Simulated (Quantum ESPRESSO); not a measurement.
# InP: pressure against volume, fitted and tested on a withheld row

The database entry behind the starting cell differs from later determinations by our own check (0.1 to 0.3 % short, probably kX units), so it need not match the best structure at ambient conditions.

System: InP, 1 In and 1 P in the cell, space group F-43m. From the study “InP (F-43m): pressure coefficients of the zone-centre modes”.

Method: DFT LDA, scalar-relativistic, plane waves, PseudoDojo norm-conserving pseudopotentials (Quantum ESPRESSO 7.5). Settings shared by all rows: cutoff 77 Ry, 8×8×8 k-mesh, fixed occupations, SCF threshold 1.00e-12 Ry.

Each row is one run; the cell is scaled evenly and the fractional positions agree within 0.0002.

Results; the value marked ? is withheld (times on 4 MPI ranks of Arm Neoverse V1, shared host):

```tsv
volume (Å³/atom)	pressure (GPa)	time
20.516	?	16 s
21.089	16.00	16 s
21.75	12.00	15 s
22.528	8.00	16 s
23.473	3.99	16 s
24.677	0.00	15 s
26.349	-4.00	17 s
```

Q: Choose a law, fit it, and give the withheld pressure (volume = 20.516 Å³/atom).

**Law.** The bulk modulus is B = −dP/d ln V, and it changes with volume, so the pressure is fitted as a parabola in u = ln(V/22.528). In symbols, P = c0 + c1 u + c2 u², with pressure in GPa.

**Fit.** Least squares on 6 rows gives c0 = 8.0554, c1 = -106.833 and c2 = 192.199.

```tsv
volume (Å³/atom)	u	computed	fit	computed − fit
21.089	-0.066007	16.00	15.945	0.055
21.75	-0.035145	12.00	12.047	-0.047
22.528	0	8.00	8.055	-0.055
23.473	0.041092	3.99	3.990	0.000
24.677	0.091113	0.00	-0.083	0.083
26.349	0.15667	-4.00	-3.965	-0.035
```

At V = 22.528, where u = 0, the slope gives B = −dP/d ln V = 107 GPa. The fit crosses zero pressure at u = 0.09, V = 24.65 Å³/atom.

**Prediction.** At volume = 20.516 Å³/atom, u = -0.093554, so the law predicts 19.732 GPa. The computed value is 20.00 GPa, 0.268 above the prediction (1.4 % of it). The row lies beyond the fitted rows, so this is an extrapolation. The miss is 5.1 times the rms residual of the fit, 0.052.

[Host names and launcher messages were left out of these logs when they were recorded.]

[Logs are printed without paths, hosts, clocks, repeated set-up lines and the standing remarks that a program may print on its own settings, such as how far it seeks lower states.]

[Hosts, paths, dates, database ids (printed as entryN), source tags and the programs' standing remarks are cut or masked in the printed files.]
